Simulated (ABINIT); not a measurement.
## Si3NiP4 (I-42m): G0W0 with ABINIT, start to end

Aim: the G0W0 gap of Si3NiP4 (I-42m) on LDA, step by step.

Calculated with ABINIT 10.8.3; LDA and many-body steps on it, plane waves.

Report form: the programs' logs are mostly left out.

### Step 1. Starting point

The structure is tetragonal, space group I-42m (No. 121). Conventional cell: a = 5.160 Å, b = 5.160 Å, c = 10.350 Å, α = 90.00°, β = 90.00°, γ = 90.00°. Si has 4 P at 2.24 Å nearest. Nearest to Si lie 4 P at 2.28 Å. Nearest to Ni lie 4 P at 2.16 Å. Nearest to P lie 1 Ni at 2.16 Å and 3 Si at 2.24 to 2.28 Å. Farther neighbours are not listed.

Structure file:

```cif
data_structure
_symmetry_space_group_name_H-M 'P 1'
_symmetry_Int_Tables_number 1
_cell_length_a 6.3319
_cell_length_b 6.3319
_cell_length_c 6.3319
_cell_angle_alpha 131.911
_cell_angle_beta 131.911
_cell_angle_gamma 70.370
_cell_volume 137.78
loop_
_atom_site_label
_atom_site_type_symbol
_atom_site_fract_x
_atom_site_fract_y
_atom_site_fract_z
_atom_site_occupancy
Si1 Si 0.50000 0.50000 0.00000 1
Si2 Si 0.25000 0.75000 0.50000 1
Si3 Si 0.75000 0.25000 0.50000 1
Ni4 Ni 0.00000 0.00000 0.00000 1
P5 P 0.63860 0.12420 0.00000 1
P6 P 0.87580 0.87580 0.51440 1
P7 P 0.12420 0.63860 0.00000 1
P8 P 0.36140 0.36140 0.48560 1
```

The cell and positions come from the Crystallography Open Database and are kept as given unless a step says otherwise.

### Step 2. Ground state

This step: ABINIT 10.8.3; DFT, LDA, plane waves, norm-conserving pseudopotentials.

The ground-state density comes first.

Contents of run.abi:

```
acell 3*1.0 Angstrom
rprim 
  -2.579900000000 2.579900000000 5.175000000000
  2.579900000000 -2.579900000000 5.175000000000
  2.579900000000 2.579900000000 -5.175000000000
ntypat 3
znucl 14 28 15
natom 8
typat 1 1 1 2 3 3 3 3
xred 
  0.500000000000 0.500000000000 0.000000000000
  0.250000000000 0.750000000000 0.500000000000
  0.750000000000 0.250000000000 0.500000000000
  0.000000000000 0.000000000000 0.000000000000
  0.638600000000 0.124200000000 0.000000000000
  0.875800000000 0.875800000000 0.514400000000
  0.124200000000 0.638600000000 0.000000000000
  0.361400000000 0.361400000000 0.485600000000
pp_dirpath "pseudos"
pseudos "Si.upf, Ni.upf, P.upf"
ecut 45
ngkpt 4 4 4
nshiftk 1
shiftk 0 0 0
kptopt 1
chksymbreak 0
nband 33
occopt 1
tolvrs 1e-08
nstep 60
prtwf 0
optforces 0
optstress 0
indata_prefix "in"
outdata_prefix "out"
tmpdata_prefix "tmp"
```

Command:

```
$ OMP_NUM_THREADS=1 mpirun -n 4 abinit run.abi > log
```

The job ended after 4.2 min (4 MPI ranks of Arm Neoverse V1, shared host; peak memory 0.74 GiB).

This step gave:

```yaml
total_energy: -5669.7968 eV
gap: 0.3001 eV
k_of_the_valence_top: 0, 0, 0
k_of_the_conduction_bottom: 0.5, 0.5, 0.5
least_direct_gap: 0.5018 eV
```

The gap is indirect, with the least direct gap 0.20 eV higher.

### Step 3. Bands along the symmetry lines

Levels along a band path, at the cheap level, show where the edges lie and whether the meshes to come will hold them.

run.abi: that of step 2 with these lines changed.

```diff
@@ -21,14 +21,54 @@
 ecut 45
-ngkpt 4 4 4
-nshiftk 1
-shiftk 0 0 0
-kptopt 1
-chksymbreak 0
-nband 33
-occopt 1
-tolvrs 1e-08
-nstep 60
+iscf -2
+irdden 1
+kptopt 0
+nkpt 40
+kpt 
+  0.00000000 0.00000000 0.00000000
+  0.00000000 0.00000000 0.12500000
+  0.00000000 0.00000000 0.25000000
+  0.00000000 0.00000000 0.37500000
+  0.00000000 0.00000000 0.50000000
+  0.06250000 0.06250000 0.43750000
+  0.12500000 0.12500000 0.37500000
+  0.18750000 0.18750000 0.31250000
+  0.25000000 0.25000000 0.25000000
+  0.18750000 0.31250000 0.18750000
+  0.12500000 0.37500000 0.12500000
+  0.06250000 0.43750000 0.06250000
+  0.00000000 0.50000000 0.00000000
+  0.00000000 0.37500000 0.00000000
+  0.00000000 0.25000000 0.00000000
+  0.00000000 0.12500000 0.00000000
+  0.00000000 0.00000000 0.00000000
+  0.12500000 0.12500000 -0.12500000
+  0.25000000 0.25000000 -0.25000000
+  0.37500000 0.37500000 -0.37500000
+  0.50000000 0.50000000 -0.50000000
+  0.45303335 0.54696665 -0.45303335
+  0.40606670 0.59393330 -0.40606670
+  0.35910004 0.64089996 -0.35910004
+  0.31213339 0.68786661 -0.31213339
+  -0.31213339 0.31213339 0.31213339
+  -0.23410004 0.23410004 0.23410004
+  -0.15606670 0.15606670 0.15606670
+  -0.07803335 0.07803335 0.07803335
+  0.00000000 0.00000000 0.00000000
+  -0.00000000 0.00000000 0.50000000
+  -0.03106669 0.03106669 0.50000000
+  -0.06213339 0.06213339 0.50000000
+  -0.09320008 0.09320008 0.50000000
+  -0.12426678 0.12426678 0.50000000
+  0.50000000 0.50000000 -0.12426678
+  0.50000000 0.50000000 -0.21820008
+  0.50000000 0.50000000 -0.31213339
+  0.50000000 0.50000000 -0.40606670
+  0.50000000 0.50000000 -0.50000000
+istwfk *1
+nband 32
+nbdbuf 2
+tolwfr 1e-08
+nstep 40
 prtwf 0
-optforces 0
-optstress 0
+prtvol 0
 indata_prefix "in"
```

The job ended after 3.5 min (4 MPI ranks; peak memory 0.68 GiB).

Numbers from this step:

* gap: 0.2996 eV
* k of the valence top: 0, 0, 0
* k of the conduction bottom: 0.375, 0.375, -0.375
* least direct gap: 0.5018 eV

The gap is 0.300 eV, −0.001 eV from the run before at this level.

Electronic bands along the path, in eV, zero at the top of the highest filled band:

```csv
point,band 22,band 23,band 24,band 25,band 26,band 27,band 28,band 29
Γ,-1.64,-0.41,0.00,0.00,0.50,0.69,2.15,2.15
halfway,-1.60,-1.37,-1.05,-0.11,0.79,2.02,2.23,2.53
X,-1.54,-0.74,-0.39,-0.31,0.68,1.35,1.56,2.57
halfway,-1.54,-1.05,-0.43,-0.35,0.93,1.36,1.97,2.58
P,-1.53,-1.39,-0.42,-0.42,1.27,1.27,2.46,2.79
halfway,-1.66,-1.07,-0.84,-0.80,1.63,1.73,2.21,2.42
N,-1.64,-1.48,-1.28,-0.71,1.73,1.95,2.07,3.02
halfway,-1.78,-0.97,-0.91,-0.34,1.28,1.51,1.88,1.91
Γ,-1.64,-0.41,0.00,0.00,0.50,0.69,2.15,2.15
halfway,-1.93,-1.05,-0.73,-0.73,0.31,1.06,1.44,1.56
M,-2.23,-1.02,-1.02,-0.93,0.30,0.39,0.39,0.62
halfway,-1.98,-1.27,-1.04,-0.97,0.36,1.00,1.01,1.06
S,-1.73,-1.49,-0.83,-0.77,0.51,1.90,2.03,2.24
jump to S0,-1.73,-1.49,-0.83,-0.77,0.51,1.90,2.03,2.24
halfway,-1.75,-0.94,-0.88,-0.75,1.35,1.79,2.16,2.25
Γ,-1.64,-0.41,0.00,0.00,0.50,0.69,2.15,2.15
jump to X,-1.54,-0.74,-0.39,-0.31,0.68,1.35,1.56,2.57
halfway,-1.60,-0.90,-0.42,-0.35,0.73,1.63,1.66,2.53
R,-1.70,-1.15,-0.64,-0.47,0.95,1.84,2.30,2.43
jump to G,-1.70,-1.15,-0.64,-0.47,0.95,1.84,2.30,2.43
halfway,-1.83,-1.44,-1.12,-0.89,0.92,0.99,1.29,1.51
M,-2.23,-1.02,-1.02,-0.93,0.30,0.39,0.39,0.62
```

### Step 4. Empty states on the mesh, 4×4×4 mesh, 88 bands

The sums over transitions need many empty states on a uniform mesh; this step solves for them.

Contents of run.abi:

```
acell 3*1.0 Angstrom
rprim 
  -2.579900000000 2.579900000000 5.175000000000
  2.579900000000 -2.579900000000 5.175000000000
  2.579900000000 2.579900000000 -5.175000000000
ntypat 3
znucl 14 28 15
natom 8
typat 1 1 1 2 3 3 3 3
xred 
  0.500000000000 0.500000000000 0.000000000000
  0.250000000000 0.750000000000 0.500000000000
  0.750000000000 0.250000000000 0.500000000000
  0.000000000000 0.000000000000 0.000000000000
  0.638600000000 0.124200000000 0.000000000000
  0.875800000000 0.875800000000 0.514400000000
  0.124200000000 0.638600000000 0.000000000000
  0.361400000000 0.361400000000 0.485600000000
pp_dirpath "pseudos"
pseudos "Si.upf, Ni.upf, P.upf"
ecut 45
ngkpt 4 4 4
nshiftk 1
shiftk 0 0 0
kptopt 1
chksymbreak 0
iscf -2
irdden 1
istwfk *1
nband 88
nbdbuf 8
tolwfr 1e-09
nstep 60
prtvol 0
indata_prefix "in"
outdata_prefix "out"
tmpdata_prefix "tmp"
```

The job ended after 3.4 min (4 MPI ranks; peak memory 0.69 GiB).

Numbers from this step:

```yaml
gap: 0.3001 eV
k_of_the_valence_top: 0, 0, 0
k_of_the_conduction_bottom: 0.5, 0.5, 0.5
least_direct_gap: 0.5018 eV
k_points_computed: 13
lowest_point_of_the_top_converged_band_above_the_valence_top: 21.03 eV
```

On this mesh the gap is 0.300 eV.

### Step 5. Screening, 4×4×4 mesh, 80 bands, screening to 81.6 eV

The RPA dielectric matrix is built and inverted for each q.

This step: RPA screening on LDA, plane waves, norm-conserving pseudopotentials.

run.abi: that of step 4 with these lines changed.

```diff
@@ -26,10 +26,11 @@
 chksymbreak 0
-iscf -2
-irdden 1
 istwfk *1
-nband 88
-nbdbuf 8
-tolwfr 1e-09
-nstep 60
-prtvol 0
+occopt 1
+irdwfk 1
+optdriver 3
+nband 80
+ecuteps 3
+inclvkb 2
+awtr 1
+symchi 1
 indata_prefix "in"
```

Elapsed: 20 min, on 4 MPI ranks; peak memory 13 GiB; 80 min of CPU time.

This step gave:

```
ε∞ with local fields, on this mesh, along the program's q direction : 18.87
the same without local fields                                       : 20.13
plasma frequency                                                    : 22.37 eV
plane waves in the screening matrix                                 : 235
```

Local fields lower ε∞ by 6 %.

### Step 6. Self-energy, 4×4×4 mesh, 80 bands, screening to 81.6 eV

The self-energy is evaluated for the states that the input lists, and the levels follow from it, in one-shot runs by the linearised quasiparticle equation.

This step: G0W0 on LDA, plane waves, norm-conserving pseudopotentials.

run.abi: that of step 5 with these lines changed.

```diff
@@ -29,8 +29,17 @@
 irdwfk 1
-optdriver 3
+optdriver 4
 nband 80
+gwcalctyp 0
+ecutsigx 45
+symsigma 1
+nkptgw 2
+kptgw 
+  0.0000000000 0.0000000000 0.0000000000
+  0.5000000000 0.5000000000 0.5000000000
+bdgw 
+  24 27
+  23 28
 ecuteps 3
-inclvkb 2
-awtr 1
-symchi 1
+irdscr 1
+ppmodel 1
 indata_prefix "in"
@@ -38 +47,2 @@
 tmpdata_prefix "tmp"
+gwmem 00
```

Command:

```
$ OMP_NUM_THREADS=2 mpirun -n 2 abinit run.abi > log
```

Run time: 7.7 min. Hardware: 2 MPI ranks; peak memory 5.3 GiB; 17 min of CPU time.

Numbers from this step:

* G0W0 gap on the points computed: 0.5570 eV
* starting gap on the mesh: 0.3001 eV
* k of the valence top: 0, 0, 0
* k of the conduction bottom: 0.5, 0.5, 0.5
* Z at the valence top: 0.745
* Z at the conduction bottom: 0.783
* least direct G0W0 gap on the computed points: 0.7490 eV

The gap on the mesh goes from 0.30 eV to 0.56 eV, a correction of +0.26 eV.

Limits: finite bands, cutoff and mesh; no spin polarisation; d states lean on the start. v1 is the top filled band, c1 the lowest empty one. Levels before and after the correction, in eV, zero at the valence-band top of each column:

```csv
,conduction bottom,valence top
Kohn-Sham,0.30,0.00
G0W0,0.56,0.00
```

```csv
,level,energy (eV)
Kohn-Sham,Γ v2-v1,0.000
Kohn-Sham,Γ c1,0.502
Kohn-Sham,Γ c2,0.690
Kohn-Sham,(0.5 0.5 0.5) v3-v2,-1.019
Kohn-Sham,(0.5 0.5 0.5) v1,-0.933
Kohn-Sham,(0.5 0.5 0.5) c1,0.300
Kohn-Sham,(0.5 0.5 0.5) c2-c3,0.393
G0W0,Γ v2-v1,0.000
G0W0,Γ c1,0.749
G0W0,Γ c2,1.028
G0W0,(0.5 0.5 0.5) v3-v2,-1.048
G0W0,(0.5 0.5 0.5) v1,-0.816
G0W0,(0.5 0.5 0.5) c1,0.557
G0W0,(0.5 0.5 0.5) c2-c3,0.666
```

### Step 7. Where the time went

Times are wall times on the hardware named with each run, good to a factor of about two.

```csv
step,time,share,memory (GiB)
ground state,4.2 min,11 %,0.74
bands along the symmetry lines,3.5 min,9 %,0.68
empty states on the mesh,3.4 min,9 %,0.69
screening,20 min,52 %,13
self-energy,7.7 min,20 %,5.3
```

### Step 8. Results

| Item | Value |
| --- | --- |
| LDA gap | 0.30 eV, indirect |
| G0W0 gap on the mesh | 0.56 eV |
| GW settings | 4×4×4 mesh, 80 bands, screening to 81.6 eV, Godby-Needs plasmon pole |
| known limits | not at the basis limit; no spin polarisation; d states lean on the start |

What this shows: G0W0 moves the gap on the mesh from 0.30 eV to 0.56 eV (+0.26 eV), with Z of 0.74 and 0.78 at the edges. Local fields lower the RPA ε∞ on this mesh from 20.13 to 18.87. Only 2 of the mesh's irreducible points were corrected, so a valley elsewhere could overtake. The dearest step here is «screening». Bands and cutoff are finite, so the gap is not at the basis limit. The miss can reach some tenths of an eV and take either sign; the mesh is an error of its own. In the G0W0 run levels were corrected at 2 k points alone, so a gap called «on the mesh» is the least over those, and an edge elsewhere would be missed. The runs have no spin polarisation. For a closed low-spin shell that is the natural state; where a d or f shell is open it is a constraint, and the gap is then not the crystal's own. With d states at the gap, one-shot GW leans hard on its start.

[Paths, hosts, dates, memory and timing lines, banners, echoed tables and standing remarks are left out of the program output.]

[Logs are printed without paths, hosts, clocks, repeated set-up lines and the standing remarks that a program may print on its own settings, such as how far it seeks lower states.]

[Runs of the session that timed out or met a known fault of the program may be left out.]

[Hosts, paths, dates, database ids (printed as entryN), source tags and the programs' standing remarks are cut or masked in the printed files.]

[G0W0 gaps are taken among the corrected bands and points alone; a level outside them can change the order at an edge.]

[Where the unnamed code stands beside ABINIT at settings called matched, ABINIT's density can come from a denser mesh and the files from another edition; pairs whose starting gaps differed by over 0.03 eV were left out, so agreement reads better than it is.]
